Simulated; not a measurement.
# Calculated records

### GaAs (F-43m): lattice thermal conductivity

The structure is cubic, space group F-43m (No. 216). Conventional cell: a = 5.603 Å, b = 5.603 Å, c = 5.603 Å, α = 90.00°, β = 90.00°, γ = 90.00°. Nearest to Ga lie 4 As at 2.43 Å. Nearest to As lie 4 Ga at 2.43 Å. Farther neighbours are not listed.

```xyz
2
Lattice="0.0000 2.8016 2.8016 2.8016 0.0000 2.8016 2.8016 2.8016 0.0000" Properties=species:S:1:pos:R:3 pbc="T T T"
Ga    0.0000    0.0000    0.0000
As    1.4008    1.4008    1.4008
```

| Quantity | Value |
| --- | --- |
| method | DFT LDA, scalar-relativistic, plane waves, PAW; PAW set soft_1 |
| program | unnamed code |
| settings of one run | cutoff 420 eV, 12×12×12 k-mesh, fixed occupations, search for lower states off, third order supercell 3×3×3, pair cutoff 4.796 Å, distances inside cutoff 3, atoms in the supercell 54, q-mesh of the transport sums 19×19×19, isotopes natural, dipole term asked on, 6×6×6 q-mesh, PAW set soft 1 |
| cost | 4 runs, 18 min in all on 1 × NVIDIA GB200 with 18 threads of Arm Neoverse V2, shared host (the runs of this entry) |
| notes | The program’s warnings: phonon interpolation lacks quadrupole term, rigid motions undeclared and third order batch solves more supercells. A measured thermal conductivity near room temperature is 45 W/m/K (arXiv:1611.05714); the calculated 44.5 W/m/K differs by -1 %. Part of this agreement may be a cancellation, since four-phonon scattering and the shift of frequencies with temperature are both left out. The conductivities include the coherence part between close branches; the shares for grains, isotopes, branches and paths are of the relaxation-time populations alone. Cubic couplings among atoms farther apart than the pair cutoff are dropped, and neither the cutoff nor the q-mesh was shown to be converged here. |
| highest frequency | 285.8 cm⁻¹ |
| Debye temperature from the second moment | 369 K |
| κ at 300 K (relaxation time) | 42.51 W/m/K |
| κ at 300 K (full solution) | 44.48 W/m/K |
| mean free path at half of κ | 232 nm |
| share of κ above the three lowest branches | 0.046 |

The lattice of GaAs conducts 44.5 W/(m K) at 300 K by LDA (mean over directions, full solution). The full solution lies +5 % from the relaxation-time value at 300 K, so the relaxation-time approximation serves here.

[Logs are printed without paths, hosts, clocks, repeated set-up lines and the standing remarks that a program may print on its own settings, such as how far it seeks lower states.]

[Hosts, paths, dates, database ids (printed as entryN), source tags and the programs' standing remarks are cut or masked in the printed files.]

[A step with changed settings may run another functional than the one named; its input shows which.]
